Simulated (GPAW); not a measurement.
**Core-hole calculation of the S K edge in CaS (Oldhamite, Fm-3m)**

How does the S K edge of CaS (Oldhamite, Fm-3m) move when the bonds are compressed or stretched?

Program: GPAW 26.7.0. Level of theory: X-ray absorption from dipole matrix elements to empty bands, plane-wave PAW PBE. Results are calculated unless marked as measured.

This is a report of a sequence of runs, with most program output left out.

The database entry behind the starting cell differs from later determinations by our own check (0.1 to 0.3 % short, probably kX units), so it need not match the best structure at ambient conditions.

### 1. The starting structure

Symmetry: Fm-3m, No. 225, cubic system. Conventional cell: a = 5.686 Å, b = 5.686 Å, c = 5.686 Å, α = 90.00°, β = 90.00°, γ = 90.00°. Ca has 6 S at 2.84 Å nearest. S has 6 Ca at 2.84 Å nearest. Farther neighbours and most contacts between anions are not listed.

As a file:

```
Ca S
1.0
     0.00000    2.84300    2.84300
     2.84300    0.00000    2.84300
     2.84300    2.84300    0.00000
Ca S
1 1
Direct
  0.00000 0.00000 0.00000
  0.50000 0.50000 0.50000
```

### 2. The field without a hole

A plain self-consistent run shows whether there is a gap, which decides the set-up of the core-hole run.

Input file scf.py:

```python
import numpy as np
from ase import Atoms
from ase.parallel import parprint, paropen
from gpaw import GPAW, PW, FermiDirac, Mixer, MixerDif, setup_paths
from gpaw.test import gen
setup_paths.insert(0, '.')
gen('S', name='nch1s', xcname='PBE', corehole=(1, 0, 0), write_xml=True)
from gpaw.mpi import world
world.barrier()

atoms = Atoms('CaS',
    cell=[[0, 2.843, 2.843],
     [2.843, 0, 2.843],
     [2.843, 2.843, 0]],
    scaled_positions=[[0, 0, 0],
     [0.5, 0.5, 0.5]],
    pbc=True)
atoms.calc = calc = GPAW(legacy_gpaw=True, mode=PW(430), xc='PBE', setups={1: 'nch1s'},
    kpts={'size': (8, 8, 8), 'gamma': True}, occupations=FermiDirac(0.05),
    charge=0, mixer=Mixer(0.1, 5, 50), maxiter=150,
    convergence={'density': 0.0001}, txt='scf.txt')
energy = atoms.get_potential_energy() + calc.get_reference_energy()
ef = calc.get_fermi_level()
out = dict(energy=energy, fermi=ef, forces=atoms.get_forces().tolist())
parprint(f'all-electron energy {energy:.4f} eV, Fermi level {ef:.4f} eV')
ev = np.array([[calc.get_eigenvalues(k, s) for k in range(len(calc.get_ibz_k_points()))] for s in range(calc.get_number_of_spins())])
out['homo'], out['lumo'], out['counts'] = ev[ev < ef].max(), ev[ev > ef].min(), sorted(set((ev < ef).sum((0, 2)).tolist()))
out['filled'] = (ev[:, 0] < ef).sum(1).tolist()
import json
with paropen('out.json', 'w') as f:
    json.dump(out, f)
```

Run with:

```
> OMP_NUM_THREADS=1 mpirun -n 2 gpaw python scf.py
```

It took 5.9 s on 2 MPI ranks of Arm Neoverse V2, shared host; peak memory 0.16 GiB; 12 s of CPU time.

The mesh shows a gap of 2.37 eV, so the hole is first treated in a charged cell, without the excited electron.

### 3. Supercell without a hole, the energy reference

The photon energy needs a difference of total energies, so the cell and mesh of the coming hole run are first run without a hole.

Changes to scf.py since step 2:

```diff
@@ -10,11 +10,17 @@
 
-atoms = Atoms('CaS',
-    cell=[[0, 2.843, 2.843],
-     [2.843, 0, 2.843],
-     [2.843, 2.843, 0]],
+atoms = Atoms('Ca4S4',
+    cell=[[0, 0, 5.686],
+     [5.686, 0, 0],
+     [0, 5.686, 0]],
     scaled_positions=[[0, 0, 0],
-     [0.5, 0.5, 0.5]],
+     [0, 0.5, 0.5],
+     [0.5, 0.5, 0],
+     [0.5, 0, 0.5],
+     [0.5, 0.5, 0.5],
+     [0.5, 0, 0],
+     [0, 0, 0.5],
+     [0, 0.5, 0]],
     pbc=True)
-atoms.calc = calc = GPAW(legacy_gpaw=True, mode=PW(430), xc='PBE', setups={1: 'nch1s'},
-    kpts={'size': (8, 8, 8), 'gamma': True}, occupations=FermiDirac(0.05),
+atoms.calc = calc = GPAW(legacy_gpaw=True, mode=PW(430), xc='PBE', setups={4: 'nch1s'},
+    kpts={'size': (3, 3, 3), 'gamma': True}, occupations=FermiDirac(0.02),
     charge=0, mixer=Mixer(0.1, 5, 50), maxiter=150,
```

It took 11 s on 2 MPI ranks; peak memory 0.21 GiB; 22 s of CPU time.

Reference energy: -117515.656 eV with the cores included.

### 4. Spectrum with FCH, S atom 2

The holes are 5.7 Å apart. In GPAW the data set carries the hole's charge, so charge=0 means a charged cell and charge=-1 a neutral one. The excited electron is left out and a uniform background balances the charge. After the field has converged, empty bands are computed with the density fixed and the dipole matrix elements are summed.

The absorber has 6 Ca at 2.84 Å (octahedral, site symmetry m-3m).

Input file xas.py:

```python
import numpy as np
from ase import Atoms
from ase.parallel import parprint, paropen
from gpaw import GPAW, PW, FermiDirac, Mixer, MixerDif, setup_paths
from gpaw.test import gen
setup_paths.insert(0, '.')
gen('S', name='fch1s', xcname='PBE', corehole=(1, 0, 1), write_xml=True)
from gpaw.mpi import world
world.barrier()

atoms = Atoms('Ca4S4',
    cell=[[0, 0, 5.686],
     [5.686, 0, 0],
     [0, 5.686, 0]],
    scaled_positions=[[0, 0, 0],
     [0, 0.5, 0.5],
     [0.5, 0.5, 0],
     [0.5, 0, 0.5],
     [0.5, 0.5, 0.5],
     [0.5, 0, 0],
     [0, 0, 0.5],
     [0, 0.5, 0]],
    pbc=True)
atoms.calc = calc = GPAW(legacy_gpaw=True, mode=PW(430), xc='PBE', setups={4: 'fch1s'},
    kpts={'size': (3, 3, 3), 'gamma': True}, occupations=FermiDirac(0.02),
    charge=0, mixer=Mixer(0.1, 5, 50), maxiter=150,
    convergence={'density': 0.0001}, txt='scf.txt')
energy = atoms.get_potential_energy() + calc.get_reference_energy()
ef = calc.get_fermi_level()
out = dict(energy=energy, fermi=ef, forces=atoms.get_forces().tolist())
parprint(f'all-electron energy {energy:.4f} eV, Fermi level {ef:.4f} eV')
ev = np.array([[calc.get_eigenvalues(k, s) for k in range(len(calc.get_ibz_k_points()))] for s in range(calc.get_number_of_spins())])
out['homo'], out['lumo'], out['counts'] = ev[ev < ef].max(), ev[ev > ef].min(), sorted(set((ev < ef).sum((0, 2)).tolist()))
out['filled'] = (ev[:, 0] < ef).sum(1).tolist()

from ase.units import Ha
from gpaw.xas import dipole_matrix_elements
nb = int(calc.get_number_of_electrons() / 2) + 112
top, nb = nb, nb + 8 + nb // 12
nscf = calc.fixed_density(kpts={'size': (4, 4, 4), 'gamma': True}, nbands=nb,
    convergence={'bands': top, 'eigenstates': 1e-5}, maxiter=60, txt='nscf.txt')
cell = atoms.cell.array
ops = [cell.T @ U.T @ np.linalg.inv(cell.T) for U in nscf.wfs.kd.symmetry.op_scc]
filled = [32]  # bands filled in the ground state, by spin
E = np.arange(-6, 34, 0.1)
fwhm = np.interp(E, [4, 25], [0.9, 3.5])
Y, X, zero, highest = 0, 0, 1e9, 1e9
for spin in range(nscf.get_number_of_spins()):
    wfs = nscf.wfs
    A = dipole_matrix_elements(wfs.setups[4])
    eps = np.zeros((wfs.kd.nibzkpts, nb))
    d = np.zeros((3, A.shape[1], wfs.kd.nibzkpts, nb), complex)
    for kpt in wfs.kpt_u:
        if kpt.s == spin and 4 in kpt.P_ani:
            eps[kpt.k] = kpt.eps_n * Ha
            d[:, :, kpt.k] = (kpt.weight * wfs.nspins / 2) ** 0.5 * np.inner(A, kpt.P_ani[4])
    world.sum(eps)
    world.sum(d)
    T = np.einsum('amkn,bmkn->abkn', d, d.conj()).real
    T = sum(np.einsum('ai,ijkn,bj->abkn', R, T, R) for R in ops) / len(ops)
    empty = np.ones_like(eps, bool) & (np.arange(nb) >= filled[spin])
    zero, highest = min(zero, eps[empty].min()), min(highest, eps[:, top - 1].min())
    lines = [(eps, T, empty)] if spin == 0 else lines + [(eps, T, empty)]
for eps, T, empty in lines:
    f = np.einsum('aakn->akn', T).reshape(3, -1)
    x = eps.ravel() - zero
    w = np.interp(x, E, fwhm) / 2.35482
    g = np.exp(-0.5 * ((E[:, None] - x) / w) ** 2) / (w * (2 * np.pi) ** 0.5)
    Y = Y + (f * empty.ravel()) @ g.T
    X = X + (f * ~empty.ravel()) @ g.T
out.update(E=E.round(2).tolist(), xas=Y.tolist(), xes=X.tolist(), zero=zero, valid=highest - zero, nk=len(eps), nb=nb)
for i in range(0, len(E), 10):
    parprint(f'{E[i]:7.2f}', *(f'{v:10.3e}' for v in Y[:, i]))
import json
with paropen('out.json', 'w') as f:
    json.dump(out, f)
```

Run with:

```
> OMP_NUM_THREADS=1 mpirun -n 2 gpaw python xas.py
```

It took 64 s on 2 MPI ranks; peak memory 0.3 GiB.

The S K spectrum, S atom 2, full core hole (charged cell) (energy from the lowest empty level; intensity scaled to a mean of 1 over the first 20 eV):

```csv
E (eV),intensity
-2.0,0.00
-1.0,0.00
0.0,0.02
1.0,0.35
2.0,0.68
3.0,2.36
4.0,1.25
5.0,1.57
6.0,0.89
7.0,2.02
8.0,1.62
9.0,0.59
10.0,0.32
11.0,0.64
12.0,0.79
13.0,0.71
14.0,0.78
15.0,1.02
16.0,1.23
17.0,1.08
18.0,0.83
19.0,0.82
20.0,0.91
21.0,0.93
22.0,0.89
23.0,1.00
24.0,1.32
25.0,1.66
26.0,1.72
27.0,1.45
28.0,1.08
```

Main maxima below 24 eV (height): 3.1 eV (2.43), 4.7 eV (1.80), 7.3 eV (2.18), 11.8 eV (0.80) and 16.1 eV (1.23). A K edge sees empty p states on the absorber.

The hole costs E(hole) − E(ground) = 2476.33 eV, and the lowest empty level of the hole cell on the spectrum's mesh lies at 6.72 eV, which puts the zero at 2483.06 eV. One term is added: -16.94 eV, since the hole is spin-paired here and a spin-polarised one costs that much less in the free atom (computed apart). The photon energy is then 2466.12 eV. The functional and the charged cell's background leave an error of a few eV in such absolute values.

### 5. Supercell without a hole, the energy reference

The cell changes for the next run, so it gets a reference energy of its own.

The cell differs from the one that the last finished run ended in (a 5.686 → 5.742 Å, b 5.686 → 5.742 Å, c 5.686 → 5.742 Å).

Changes to scf.py since step 3:

```diff
@@ -11,5 +11,5 @@
 atoms = Atoms('Ca4S4',
-    cell=[[0, 0, 5.686],
-     [5.686, 0, 0],
-     [0, 5.686, 0]],
+    cell=[[0, 0, 5.74230069],
+     [5.74230069, 0, 0],
+     [0, 5.74230069, 0]],
     scaled_positions=[[0, 0, 0],
```

Run with:

```
> OMP_NUM_THREADS=1 mpirun -n 2 gpaw python scf.py
```

Elapsed: 8.7 s, on 2 MPI ranks; peak memory 0.21 GiB.

Reference energy: -117515.664 eV with the cores included.

### 6. Spectrum with FCH, S atom 2

Shorter bonds are expected to push antibonding states and scattering resonances up, and longer ones down; the cell is scaled to test that.

Changed against the first core-hole run: volume scale from 1 to 1.03.

Changes to xas.py since step 4:

```diff
@@ -11,5 +11,5 @@
 atoms = Atoms('Ca4S4',
-    cell=[[0, 0, 5.686],
-     [5.686, 0, 0],
-     [0, 5.686, 0]],
+    cell=[[0, 0, 5.74230069],
+     [5.74230069, 0, 0],
+     [0, 5.74230069, 0]],
     scaled_positions=[[0, 0, 0],
@@ -37,3 +37,3 @@
 from gpaw.xas import dipole_matrix_elements
-nb = int(calc.get_number_of_electrons() / 2) + 112
+nb = int(calc.get_number_of_electrons() / 2) + 115
 top, nb = nb, nb + 8 + nb // 12
```

Run with:

```
> OMP_NUM_THREADS=1 mpirun -n 2 gpaw python xas.py
```

The job ended after 66 s (2 MPI ranks; peak memory 0.31 GiB).

```csv
E (eV),first run,this run
-2.0,0.00,0.00
-1.0,0.00,0.00
0.0,0.02,0.02
1.0,0.35,0.36
2.0,0.68,0.83
3.0,2.36,2.40
4.0,1.25,1.47
5.0,1.57,1.21
6.0,0.89,1.09
7.0,2.02,2.20
8.0,1.62,1.26
9.0,0.59,0.45
10.0,0.32,0.35
11.0,0.64,0.71
12.0,0.79,0.74
13.0,0.71,0.71
14.0,0.78,0.85
15.0,1.02,1.11
16.0,1.23,1.22
17.0,1.08,0.97
18.0,0.83,0.81
19.0,0.82,0.88
20.0,0.91,0.95
21.0,0.93,0.92
22.0,0.89,0.92
23.0,1.00,1.15
24.0,1.32,1.51
25.0,1.66,1.70
26.0,1.72,1.55
27.0,1.45,1.20
28.0,1.08,0.88
```

The scaled spectrum changes by 14 % r.m.s. A shift of -0.2 eV leaves 4 %. The highest intensity below 16 eV goes from 3.1 eV (2.43) to 2.9 eV (2.41).

The photon energy of the zero moves by +0.05 eV.

### 7. Reference energy of the supercell

The cell differs from the one that the last finished run ended in (a 5.742 → 5.798 Å, b 5.742 → 5.798 Å, c 5.742 → 5.798 Å).

Changes to scf.py since step 5:

```diff
@@ -11,5 +11,5 @@
 atoms = Atoms('Ca4S4',
-    cell=[[0, 0, 5.74230069],
-     [5.74230069, 0, 0],
-     [0, 5.74230069, 0]],
+    cell=[[0, 0, 5.79751851],
+     [5.79751851, 0, 0],
+     [0, 5.79751851, 0]],
     scaled_positions=[[0, 0, 0],
```

Run with:

```
> OMP_NUM_THREADS=1 mpirun -n 2 gpaw python scf.py
```

Elapsed: 15 s, on 2 MPI ranks; peak memory 0.21 GiB; 29 s of CPU time.

Reference energy: -117515.617 eV with the cores included.

### 8. Spectrum with FCH, S atom 2

Changed against the first core-hole run: volume scale from 1 to 1.06.

Changes to xas.py since step 6:

```diff
@@ -11,5 +11,5 @@
 atoms = Atoms('Ca4S4',
-    cell=[[0, 0, 5.74230069],
-     [5.74230069, 0, 0],
-     [0, 5.74230069, 0]],
+    cell=[[0, 0, 5.79751851],
+     [5.79751851, 0, 0],
+     [0, 5.79751851, 0]],
     scaled_positions=[[0, 0, 0],
@@ -37,3 +37,3 @@
 from gpaw.xas import dipole_matrix_elements
-nb = int(calc.get_number_of_electrons() / 2) + 115
+nb = int(calc.get_number_of_electrons() / 2) + 119
 top, nb = nb, nb + 8 + nb // 12
```

Run with:

```
> OMP_NUM_THREADS=1 mpirun -n 2 gpaw python xas.py
```

It took 70 s on 2 MPI ranks; peak memory 0.31 GiB; 2.3 min of CPU time.

```csv
E (eV),first run,this run
-2.0,0.00,0.00
-1.0,0.00,0.00
0.0,0.02,0.03
1.0,0.35,0.37
2.0,0.68,1.03
3.0,2.36,2.19
4.0,1.25,1.73
5.0,1.57,0.90
6.0,0.89,1.37
7.0,2.02,2.19
8.0,1.62,0.93
9.0,0.59,0.36
10.0,0.32,0.40
11.0,0.64,0.73
12.0,0.79,0.69
13.0,0.71,0.73
14.0,0.78,0.93
15.0,1.02,1.19
16.0,1.23,1.16
17.0,1.08,0.88
18.0,0.83,0.83
19.0,0.82,0.93
20.0,0.91,0.95
21.0,0.93,0.90
22.0,0.89,1.00
23.0,1.00,1.32
24.0,1.32,1.62
25.0,1.66,1.62
26.0,1.72,1.33
27.0,1.45,0.98
28.0,1.08,0.77
```

The scaled spectrum changes by 26 % r.m.s. A shift of -0.4 eV leaves 9 %. The highest intensity below 16 eV goes from 3.1 eV (2.43) to 2.8 eV (2.41).

The photon energy of the zero moves by +0.09 eV.

### 9. Supercell without a hole, the energy reference

The cell differs from the one that the last finished run ended in (a 5.798 → 5.852 Å, b 5.798 → 5.852 Å, c 5.798 → 5.852 Å).

Changes to scf.py since step 7:

```diff
@@ -11,5 +11,5 @@
 atoms = Atoms('Ca4S4',
-    cell=[[0, 0, 5.79751851],
-     [5.79751851, 0, 0],
-     [0, 5.79751851, 0]],
+    cell=[[0, 0, 5.85170406],
+     [5.85170406, 0, 0],
+     [0, 5.85170406, 0]],
     scaled_positions=[[0, 0, 0],
```

Run with:

```
> OMP_NUM_THREADS=1 mpirun -n 2 gpaw python scf.py
```

Wall time 12 s (2 MPI ranks); peak memory 0.21 GiB.

Reference energy: -117515.525 eV with the cores included.

### 10. Spectrum with FCH, S atom 2

Changed against the first core-hole run: volume scale from 1 to 1.09.

Changes to xas.py since step 8:

```diff
@@ -11,5 +11,5 @@
 atoms = Atoms('Ca4S4',
-    cell=[[0, 0, 5.79751851],
-     [5.79751851, 0, 0],
-     [0, 5.79751851, 0]],
+    cell=[[0, 0, 5.85170406],
+     [5.85170406, 0, 0],
+     [0, 5.85170406, 0]],
     scaled_positions=[[0, 0, 0],
@@ -37,3 +37,3 @@
 from gpaw.xas import dipole_matrix_elements
-nb = int(calc.get_number_of_electrons() / 2) + 119
+nb = int(calc.get_number_of_electrons() / 2) + 122
 top, nb = nb, nb + 8 + nb // 12
```

Run with:

```
> OMP_NUM_THREADS=1 mpirun -n 2 gpaw python xas.py
```

Wall time 75 s (2 MPI ranks); peak memory 0.32 GiB.

```csv
E (eV),first run,this run
-2.0,0.00,0.00
-1.0,0.00,0.00
0.0,0.02,0.03
1.0,0.35,0.39
2.0,0.68,1.29
3.0,2.36,1.90
4.0,1.25,1.84
5.0,1.57,0.76
6.0,0.89,1.69
7.0,2.02,1.98
8.0,1.62,0.70
9.0,0.59,0.31
10.0,0.32,0.47
11.0,0.64,0.72
12.0,0.79,0.66
13.0,0.71,0.77
14.0,0.78,1.02
15.0,1.02,1.23
16.0,1.23,1.07
17.0,1.08,0.84
18.0,0.83,0.88
19.0,0.82,0.97
20.0,0.91,0.93
21.0,0.93,0.92
22.0,0.89,1.12
23.0,1.00,1.47
24.0,1.32,1.64
25.0,1.66,1.46
26.0,1.72,1.11
27.0,1.45,0.83
28.0,1.08,0.71
```

The scaled spectrum changes by 36 % r.m.s. A shift of -0.6 eV leaves 12 %. The highest intensity below 16 eV goes from 3.1 eV (2.43) to 2.6 eV (2.40).

The photon energy of the zero moves by +0.13 eV.

### 11. The volumes side by side

```csv
volume,nearest distance (Å),shift of the zero (eV),maximum 1 (eV above own zero),maximum 2 (eV above own zero),maximum 3 (eV above own zero),maximum 4 (eV above own zero)
1,2.843,+0.00,3.1,4.7,7.3,16.1
1.03,2.871,+0.05,2.9,4.4,7.1,15.8
1.06,2.899,+0.09,2.8,4.2,6.8,15.4
1.09,2.926,+0.13,2.6,4.0,6.6,15.1
```

The curves, each shifted by its zero's change so that they share one photon-energy axis, counted from the zero at V × 1:

```csv
E (eV),V × 1,V × 1.03,V × 1.06,V × 1.09
-2.0,0.00,0.00,0.00,0.00
-1.0,0.00,0.00,0.00,0.00
0.0,0.02,0.02,0.02,0.02
1.0,0.35,0.35,0.35,0.35
2.0,0.68,0.77,0.89,1.04
3.0,2.36,2.41,2.33,2.15
4.0,1.25,1.42,1.63,1.80
5.0,1.57,1.28,1.00,0.81
6.0,0.89,1.04,1.25,1.50
7.0,2.02,2.18,2.23,2.12
8.0,1.62,1.32,1.04,0.80
9.0,0.59,0.47,0.38,0.33
10.0,0.32,0.34,0.37,0.43
11.0,0.64,0.69,0.72,0.71
12.0,0.79,0.74,0.70,0.67
13.0,0.71,0.70,0.72,0.74
14.0,0.78,0.84,0.90,0.98
15.0,1.02,1.10,1.17,1.22
16.0,1.23,1.23,1.18,1.11
17.0,1.08,0.99,0.90,0.85
18.0,0.83,0.81,0.83,0.87
19.0,0.82,0.87,0.92,0.96
20.0,0.91,0.95,0.95,0.94
21.0,0.93,0.92,0.90,0.91
22.0,0.89,0.92,0.98,1.09
23.0,1.00,1.13,1.29,1.43
24.0,1.32,1.49,1.60,1.64
25.0,1.66,1.70,1.63,1.50
26.0,1.72,1.56,1.36,1.15
27.0,1.45,1.21,1.01,0.86
28.0,1.08,0.90,0.78,0.72
```

### 12. Outcome

| Property | Result |
| --- | --- |
| absorber and edge | S K, atom 2 of the ground-state input (counted from 1) |
| surroundings | 6 Ca at 2.84 Å (octahedral, site symmetry m-3m) |
| highest intensity below 16 eV | 3.1 eV above the zero, height 2.43 |
| photon energy of the zero, with the added terms | 2466.1 eV (raw 2483.1 eV; uncertain by a few eV) |

**Reading.** From V × 1 to V × 1.09 the nearest distance grows by 0.083 Å and the zero moves by +0.13 eV. Above their own zero, the maxima move from 3.1 to 2.6 eV, from 4.7 to 4.0 eV, from 7.3 to 6.6 eV and from 16.1 to 15.1 eV. The one highest in energy moves most, in the direction that the rule ΔE·R² ≈ constant for scattering resonances gives. The S K edge of atom 2, with 6 Ca at 2.84 Å (octahedral, site symmetry m-3m), has its highest intensity of the first 16 eV at 3.1 eV above the zero, near 2469 eV in photon energy (uncertain by a few eV), 2.4 times the mean level of the first 20 eV (Gaussian full width 0.9 eV up to 4 eV, rising linearly to 3.5 eV at 25 eV). The holes are only 5.7 Å apart, so the shape is probably not converged with cell size; no larger cell was run here. The mesh is coarse (0.28 Å⁻¹ between points), so small maxima may be mesh ripples. The structure is a published determination, not relaxed.

[Logs are printed without paths, hosts, clocks, repeated set-up lines and the standing remarks that a program may print on its own settings, such as how far it seeks lower states.]

[Hosts, paths, dates, database ids (printed as entryN), source tags and the programs' standing remarks are cut or masked in the printed files.]

[Lists of maxima count a maximum above −3 eV only where it reaches 4 % of the highest in the window and stands out from its surroundings by 2 % of it (1.5 % where it reaches 55 %); shoulders and weaker maxima are passed over, and of the rest the first, up to two pre-edge ones and the few strongest are named.]
